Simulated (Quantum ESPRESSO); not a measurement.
## Energy-loss spectra of CdS (Hawleyite) at finite momentum

What would EELS show for CdS (Hawleyite) at finite q?

Main program and level: Quantum ESPRESSO 7.5; DFT, PBE, plane waves with norm-conserving potentials (PseudoDojo), scalar-relativistic, Liouville-Lanczos linear response at finite momentum transfer.

**1. Starting point**

It takes space group F-43m (No. 216, cubic). Conventional cell: a = 5.833 Å, b = 5.833 Å, c = 5.833 Å, α = 90.00°, β = 90.00°, γ = 90.00°. Nearest to Cd lie 4 S at 2.53 Å. Nearest to S lie 4 Cd at 2.53 Å. Farther neighbours and most contacts between anions are not listed.

**2. Ground state**

First the ground state: is it a metal or has it a gap?

This step: DFT, PBE, plane waves with norm-conserving potentials (PseudoDojo), scalar-relativistic, ground state (Quantum ESPRESSO 7.5).

Input file scf.in:

```
&control
  calculation = 'scf'
  prefix = 'x'
  outdir = './tmp'
  pseudo_dir = './'
  verbosity = 'high'
/
&system
  ibrav = 0
  nat = 2
  ntyp = 2
  ecutwfc = 90
  occupations = 'smearing'
  smearing = 'fd'
  degauss = 0.003675
  nbnd = 17
/
&electrons
  conv_thr = 1e-09
  electron_maxstep = 100
/
ATOMIC_SPECIES
  Cd 1.0 Cd.upf
  S 1.0 S.upf
CELL_PARAMETERS angstrom
  0.000000000000 2.916500000000 2.916500000000
  2.916500000000 0.000000000000 2.916500000000
  2.916500000000 2.916500000000 0.000000000000
ATOMIC_POSITIONS crystal
  Cd 0.000000000000 0.000000000000 0.000000000000
  S 0.750000000000 0.750000000000 0.750000000000
K_POINTS automatic
  7 7 7 0 0 0
```

Command:

```console
$ mpirun -n 4 pw.x -nk 4 -in scf.in
```

The program printed:

```text
for quantum simulation of materials; please cite

     using ibrav=0 with symmetry is DISCOURAGED, use correct ibrav instead

     G-vector sticks info
     --------------------
     sticks:   dense  smooth     PW     G-vecs:    dense   smooth      PW
     Sum        1507    1507    433                38709    38709    5961

     Using Slab Decomposition

     bravais-lattice index     =            0
     lattice parameter (alat)  =       7.7943  a.u.
[...]
hartree contribution      =     130.34783563 Ry
     xc contribution           =     -54.84763019 Ry
     ewald contribution        =    -198.81245849 Ry

     convergence has been achieved in   8 iterations

     XML data file, charge density, pseudopotentials, collected wavefunctions

                                        0.00s GPU  (     181 calls)

=------------------------------------------------------------------------------=
   JOB DONE.
=------------------------------------------------------------------------------=
[key lines of the parts left out:]
!    total energy              =    -372.83326073 Ry
the Fermi energy is     7.5867 ev
```

Run time: 6 s. Hardware: 4 MPI ranks of Arm Neoverse V2, shared host; peak memory 0.08 GiB; 24 s of CPU time.

Read-outs, printed or worked out from the files:

* total energy: -372.8 Ry
* gap on the k-mesh: 1.145 eV
* direct gap on the mesh: 1.145 eV

There is a gap, 1.15 eV on this mesh (points off the mesh can give less).

**3. Ground state with the final occupations**

The ground state once more, with the occupations that the first run showed to fit.

scf.in: that of step 2 with these lines changed.

```diff
@@ -12,6 +12,3 @@
   ecutwfc = 90
-  occupations = 'smearing'
-  smearing = 'fd'
-  degauss = 0.003675
-  nbnd = 17
+  occupations = 'fixed'
 /
```

Command:

```console
$ mpirun -n 4 pw.x -nk 4 -in scf.in
```

The program printed:

```text
[banner, memory and clock lines left out]

     using ibrav=0 with symmetry is DISCOURAGED, use correct ibrav instead

     G-vector sticks info

     bravais-lattice index     =            0
     lattice parameter (alat)  =       7.7943  a.u.
     unit-cell volume          =     334.8209 (a.u.)^3
     number of atoms/cell      =            2
     number of atomic types    =            2
     number of electrons       =        26.00
     number of Kohn-Sham states=           13
[...]
!    total energy              =    -372.83326073 Ry
     estimated scf accuracy    <          4.9E-10 Ry

     The total energy is the sum of the following terms:
     one-electron contribution =    -249.52102542 Ry
     hartree contribution      =     130.34784890 Ry
     xc contribution           =     -54.84762571 Ry
     ewald contribution        =    -198.81245849 Ry

     convergence has been achieved in   9 iterations

     XML data file, charge density, pseudopotentials, collected wavefunctions

                                        0.00s GPU  (     208 calls)
```

The job ended after 5.5 s (4 MPI ranks; peak memory 0.08 GiB; 22 s of CPU time).

**4. Loss function, TDDFT**

The inverse dielectric function at finite momentum is what electrons and inelastic X-rays measure.

This step: DFT, PBE, plane waves with norm-conserving potentials (PseudoDojo), scalar-relativistic, Liouville-Lanczos linear response at finite momentum transfer (Quantum ESPRESSO 7.5).

Input file eels.in:

```
&lr_input
  prefix = 'x'
  outdir = './tmp'
  restart = .false.
/
&lr_control
  calculator = 'lanczos'
  itermax = 300
  q1 = 0.19693
  q2 = 0.0
  q3 = 0.0
  approximation = 'TDDFT'
  pseudo_hermitian = .true.
/
```

Input file spectrum.in:

```
&lr_input
  prefix = 'x'
  outdir = './tmp'
  eels = .true.
  itermax0 = 300
  itermax = 20000
  extrapolation = 'osc'
  epsil = 0.02205
  units = 1
  start = 0.0
  end = 40
  increment = 0.08
/
```

Command:

```console
$ mpirun -n 4 turbo_eels.x -nk 4 -in eels.in
$ turbo_spectrum.x -in spectrum.in
```

The program printed:

```text
[banner, memory and clock lines left out]

     IMPORTANT: XC functional enforced from input :
     Exchange-correlation= PBE
                           (   1   4   3   4   0   0   0)
     Any further DFT definition will be discarded

     G-vector sticks info

     I. Timrov, N. Vast, R. Gebauer, and S. Baroni,
     Electron energy loss and inelastic x-ray scattering cross sections
     from time-dependent density-functional perturbation theory
     Phys. Rev. B 88, 064301 (2013); ibid. 91, 139901 (2015).

     I. Timrov, N. Vast, R. Gebauer, and S. Baroni,
     to time-dependent density-functional perturbation theory
     Comp. Phys. Commun. 196, 460 (2015).

     O. Motornyi, N. Vast, I. Timrov, O. Baseggio, S. Baroni, and A. Dal Corso
     Electron energy loss spectroscopy of bulk gold with ultrasoft
     pseudopotentials and the Liouville-Lanczos method
     Phys. Rev. B  102, 035156 (2020).

     Using the TDDFT approximation

     Transferred momentum: q = (   0.19693   0.00000   0.00000  ) in units 2*pi/a

     G-vector sticks info

     bravais-lattice index     =            0
     lattice parameter (alat)  =       7.7943  a.u.
     unit-cell volume          =     334.8209 (a.u.)^3
     number of atoms/cell      =            2
     number of atomic types    =            2
     number of electrons       =        26.00
     number of Kohn-Sham states=           13
     kinetic-energy cutoff     =      90.0000  Ry
     charge density cutoff     =     360.0000  Ry
     Exchange-correlation= PBE
                           (   1   4   3   4   0   0   0)

     celldm(1)=   7.794277  celldm(2)=   0.000000  celldm(3)=   0.000000
     celldm(4)=   0.000000  celldm(5)=   0.000000  celldm(6)=   0.000000

     crystal axes: (cart. coord. in units of alat)
               a(1) = (   0.000000   0.707107   0.707107 )
               a(2) = (   0.707107   0.000000   0.707107 )
               a(3) = (   0.707107   0.707107   0.000000 )

     reciprocal axes: (cart. coord. in units 2 pi/alat)
               b(1) = ( -0.707107  0.707107  0.707107 )
               b(2) = (  0.707107 -0.707107  0.707107 )
               b(3) = (  0.707107  0.707107 -0.707107 )

     ./Cd.upf
     Pseudo is Norm-conserving + core correction, Zval = 20.0
     Generated using ONCVPSP code by D. R. Hamann
     Using radial grid of 1368 points,  6 beta functions with:
                l(1) =   0
                l(2) =   0
                l(3) =   1
                l(4) =   1
                l(5) =   2
                l(6) =   2

     ./S.upf
     Pseudo is Norm-conserving + core correction, Zval =  6.0
     Generated using ONCVPSP code by D. R. Hamann
     Using radial grid of 1146 points,  6 beta functions with:
                l(1) =   0
                l(2) =   0
                l(3) =   1
                l(4) =   1
                l(5) =   2
                l(6) =   2

     atomic species   valence    mass     pseudopotential
     Cd               20.00     1.00000     Cd( 1.00)
     S                 6.00     1.00000     S ( 1.00)

     24 Sym. Ops. (no inversion) found

   Cartesian axes

     site n.     atom                  positions (alat units)
         1        Cd     tau(   1) = (   0.0000000   0.0000000   0.0000000  )
         2        S      tau(   2) = (   1.0606602   1.0606602   1.0606602  )

     number of k points=   224

     Number of k-points >= 100: set verbosity='high' to print them.

     Dense  grid:    38709 G-vectors     FFT dimensions: (  48,  48,  48)

     The potential is recalculated from file :

     Starting wfcs are   14 atomic wfcs

     Band Structure Calculation
     Davidson diagonalization with overlap

     ethr =  1.00E-11,  avg # of iterations = 12.4

     End of band structure calculation

     Number of k-points >= 100: set verbosity='high' to print the bands.

     highest occupied level (ev):     6.9804

     XML data file, pseudopotentials, collected wavefunctions

     bravais-lattice index     =            0
     lattice parameter (a_0)   =       7.7943  a.u.
     unit-cell volume          =     334.8209 (a.u.)^3
     number of atoms/cell      =            2
     number of atomic types    =            2
     kinetic-energy cut-off    =      90.0000  Ry
     charge density cut-off    =     360.0000  Ry
     Exchange-correlation= PBE
                           (   1   4   3   4   0   0   0)

     celldm(1)=    7.79428  celldm(2)=    0.00000  celldm(3)=    0.00000
     celldm(4)=    0.00000  celldm(5)=    0.00000  celldm(6)=    0.00000

     crystal axes: (cart. coord. in units of a_0)
               a(1) = (  0.0000  0.7071  0.7071 )
               a(2) = (  0.7071  0.0000  0.7071 )
               a(3) = (  0.7071  0.7071  0.0000 )

     reciprocal axes: (cart. coord. in units 2 pi/a_0)
               b(1) = ( -0.7071  0.7071  0.7071 )
               b(2) = (  0.7071 -0.7071  0.7071 )
               b(3) = (  0.7071  0.7071 -0.7071 )

     Atoms inside the unit cell:

   Cartesian axes

     site n.  atom      mass           positions (a_0 units)
        1     Cd      1.0000   tau( 1) = (    0.00000    0.00000    0.00000  )
        2     S       1.0000   tau( 2) = (    1.06066    1.06066    1.06066  )

      4 Sym.Ops. (no q -> -q+G )

                                    s                        frac. trans.

      isym =  1     identity

 cryst.   s( 1) = (     1          0          0      )
                  (     0          1          0      )
                  (     0          0          1      )

 cart.    s( 1) = (  1.0000000 -0.0000000  0.0000000 )
                  ( -0.0000000  1.0000000  0.0000000 )
                  ( -0.0000000  0.0000000  1.0000000 )

 cryst.   s( 2) = (    -1          0          0      )
                  (    -1          0          1      )
                  (    -1          1          0      )

 cart.    s( 2) = (  1.0000000  0.0000000 -0.0000000 )
                  ( -0.0000000 -1.0000000 -0.0000000 )
                  ( -0.0000000 -0.0000000 -1.0000000 )

 cryst.   s( 3) = (    -1          0          0      )
                  (    -1          1          0      )
                  (    -1          0          1      )

 cart.    s( 3) = (  1.0000000 -0.0000000  0.0000000 )
                  ( -0.0000000 -0.0000000 -1.0000000 )
                  ( -0.0000000 -1.0000000 -0.0000000 )

 cryst.   s( 4) = (     1          0          0      )
                  (     0          0          1      )
                  (     0          1          0      )

 cart.    s( 4) = (  1.0000000  0.0000000 -0.0000000 )
                  ( -0.0000000  0.0000000  1.0000000 )
                  ( -0.0000000  1.0000000  0.0000000 )

     G cutoff =  553.9805  (  38709 G-vectors)     FFT grid: ( 48, 48, 48)
     number of k points=   224
                       cart. coord. in units 2pi/a_0
        k(    1) = (   0.0000000   0.0000000   0.0000000), wk =   0.0058309
        k(    2) = (   0.1969300   0.0000000   0.0000000), wk =   0.0000000
        k(    3) = (   0.1010153   0.1010153  -0.1010153), wk =   0.0116618
        k(    4) = (   0.2979453   0.1010153  -0.1010153), wk =   0.0000000
        k(    5) = (   0.2020305   0.2020305  -0.2020305), wk =   0.0116618
        k(    6) = (   0.3989605   0.2020305  -0.2020305), wk =   0.0000000
        k(    7) = (   0.3030458   0.3030458  -0.3030458), wk =   0.0116618
        k(    8) = (   0.4999758   0.3030458  -0.3030458), wk =   0.0000000
        k(    9) = (   0.2020305  -0.0000000   0.0000000), wk =   0.0058309
        k(   10) = (   0.3989605  -0.0000000   0.0000000), wk =   0.0000000
        k(   11) = (   0.3030458   0.1010153  -0.1010153), wk =   0.0116618
        k(   12) = (   0.4999758   0.1010153  -0.1010153), wk =   0.0000000
        k(   13) = (   0.4040610   0.2020305  -0.2020305), wk =   0.0116618
        k(   14) = (   0.6009910   0.2020305  -0.2020305), wk =   0.0000000
        k(   15) = (  -0.2020305  -0.4040610   0.4040610), wk =   0.0116618
        k(   16) = (  -0.0051005  -0.4040610   0.4040610), wk =   0.0000000
[...]
k(  217) = (   0.4040610   0.6060915  -0.0000000), wk =   0.0233236
        k(  218) = (   0.6009910   0.6060915  -0.0000000), wk =   0.0000000
        k(  219) = (   0.6060915   0.0000000  -0.4040610), wk =   0.0233236
        k(  220) = (   0.8030215   0.0000000  -0.4040610), wk =   0.0000000
        k(  221) = (  -0.6060915  -0.0000000  -0.4040610), wk =   0.0233236
        k(  222) = (  -0.4091615  -0.0000000  -0.4040610), wk =   0.0000000
        k(  223) = (  -0.0000000  -0.4040610  -0.6060915), wk =   0.0233236
        k(  224) = (   0.1969300  -0.4040610  -0.6060915), wk =   0.0000000

     ./Cd.upf
     Pseudo is Norm-conserving + core correction, Zval = 20.0
     Generated using ONCVPSP code by D. R. Hamann
     Using radial grid of 1368 points,  6 beta functions with:
                l(1) =   0
                l(2) =   0
                l(3) =   1
                l(4) =   1
                l(5) =   2
                l(6) =   2

     ./S.upf
     Pseudo is Norm-conserving + core correction, Zval =  6.0
     Generated using ONCVPSP code by D. R. Hamann
     Using radial grid of 1146 points,  6 beta functions with:
                l(1) =   0
                l(2) =   0
                l(3) =   1
                l(4) =   1
                l(5) =   2
                l(6) =   2

     LANCZOS LINEAR-RESPONSE SPECTRUM CALCULATION

     Using the pseudo-Hermitian Lanczos algorithm

     Number of Lanczos iterations =    300

     Lanczos iteration:      1
     alpha(00000001)=  0.000000
     beta (00000001)=  0.573286
     gamma(00000001)=  0.573286
     z1=       1  0.000000000000000E+00  0.000000000000000E+00

     Lanczos iteration:      2
     alpha(00000002)=  0.000000
     beta (00000002)= 12.477248
     gamma(00000002)= 12.477248
     z1=       1  0.459465004936811E-01 -0.121786969009445E-17

     Lanczos iteration:      3
     alpha(00000003)=  0.000000
     beta (00000003)= 81.454743
     gamma(00000003)= 81.454743
     z1=       1  0.000000000000000E+00  0.000000000000000E+00

     Lanczos iteration:      4
     alpha(00000004)=  0.000000
     beta (00000004)= 76.896683
     gamma(00000004)= 76.896683
     z1=       1 -0.486699850855506E-01  0.335944180495262E-15

     Lanczos iteration:      5
     alpha(00000005)=  0.000000
     beta (00000005)= 41.513808
     gamma(00000005)= 41.513808
     z1=       1  0.000000000000000E+00  0.000000000000000E+00

     Lanczos iteration:      6
     alpha(00000006)=  0.000000
     beta (00000006)= 43.545677
     gamma(00000006)= 43.545677
     z1=       1  0.463990120936910E-01 -0.263343529135216E-14

     Lanczos iteration:      7
     alpha(00000007)=  0.000000
     beta (00000007)= 43.433893
     gamma(00000007)= 43.433893
     z1=       1  0.000000000000000E+00  0.000000000000000E+00

     Lanczos iteration:      8
     alpha(00000008)=  0.000000
     beta (00000008)= 58.500584
     gamma(00000008)= 58.500584
     z1=       1 -0.344490538291842E-01  0.442152124909031E-14

     Lanczos iteration:      9
     alpha(00000009)=  0.000000
     beta (00000009)= 53.699727
     gamma(00000009)= 53.699727
     z1=       1  0.000000000000000E+00  0.000000000000000E+00

     Lanczos iteration:     10
     alpha(00000010)=  0.000000
     beta (00000010)= 57.019564
     gamma(00000010)= 57.019564
     z1=       1  0.324433346250984E-01 -0.732418962382864E-14

[... 280 further cycles ...]
     Lanczos iteration:    291
     alpha(00000291)=  0.000000
     beta (00000291)= 66.650992
     gamma(00000291)= 66.650992
     z1=       1  0.000000000000000E+00  0.000000000000000E+00

     Lanczos iteration:    292
     alpha(00000292)=  0.000000
     beta (00000292)= 60.572537
     gamma(00000292)= 60.572537
     z1=       1 -0.779179907248500E-02 -0.565892876559654E-10

     Lanczos iteration:    293
     alpha(00000293)=  0.000000
     beta (00000293)= 53.009430
     gamma(00000293)= 53.009430
     z1=       1  0.000000000000000E+00  0.000000000000000E+00

     Lanczos iteration:    294
     alpha(00000294)=  0.000000
     beta (00000294)= 51.012879
     gamma(00000294)= 51.012879
     z1=       1  0.800942468152177E-02 -0.246011239960782E-10

     Lanczos iteration:    295
     alpha(00000295)=  0.000000
     beta (00000295)= 51.387988
     gamma(00000295)= 51.387988
     z1=       1  0.000000000000000E+00  0.000000000000000E+00

     Lanczos iteration:    296
     alpha(00000296)=  0.000000
     beta (00000296)= 55.167307
     gamma(00000296)= 55.167307
     z1=       1 -0.750593221249925E-02 -0.193490262116368E-10

     Lanczos iteration:    297
     alpha(00000297)=  0.000000
     beta (00000297)= 60.637831
     gamma(00000297)= 60.637831
     z1=       1  0.000000000000000E+00  0.000000000000000E+00

     Lanczos iteration:    298
     alpha(00000298)=  0.000000
     beta (00000298)= 65.372045
     gamma(00000298)= 65.372045
     z1=       1  0.692442125536433E-02 -0.162251400212039E-10

     Lanczos iteration:    299
     alpha(00000299)=  0.000000
     beta (00000299)= 61.100186
     gamma(00000299)= 61.100186
     z1=       1  0.000000000000000E+00  0.000000000000000E+00

     Lanczos iteration:    300
     alpha(00000300)=  0.000000
     beta (00000300)= 55.488609
     gamma(00000300)= 55.488609
     z1=       1 -0.765129450550733E-02 -0.433379226585641E-11
     End of Lanczos iterations

     Finished linear response calculation...

                                        0.00s GPU  (     150 calls)
                                        0.00s GPU  (    4200 calls)

     US routines

     EELS routines
                                        0.00s GPU  (     150 calls)
```

It took 6.2 min on 4 MPI ranks; peak memory 0.38 GiB; 25 min of CPU time.

Numbers from this step:

```
f-sum rule violated by                                    : 67.23 %
centre of weight of the strongest loss peak in the window : 17.69 eV
```

[end of part 1 of 2]

[Machine, clock, banner and «Message from routine» lines are left out of the logs.]

[Logs are printed without paths, hosts, clocks, repeated set-up lines and the standing remarks that a program may print on its own settings, such as how far it seeks lower states.]

[Hosts, paths, dates, database ids (printed as entryN), source tags and the programs' standing remarks are cut or masked in the printed files.]
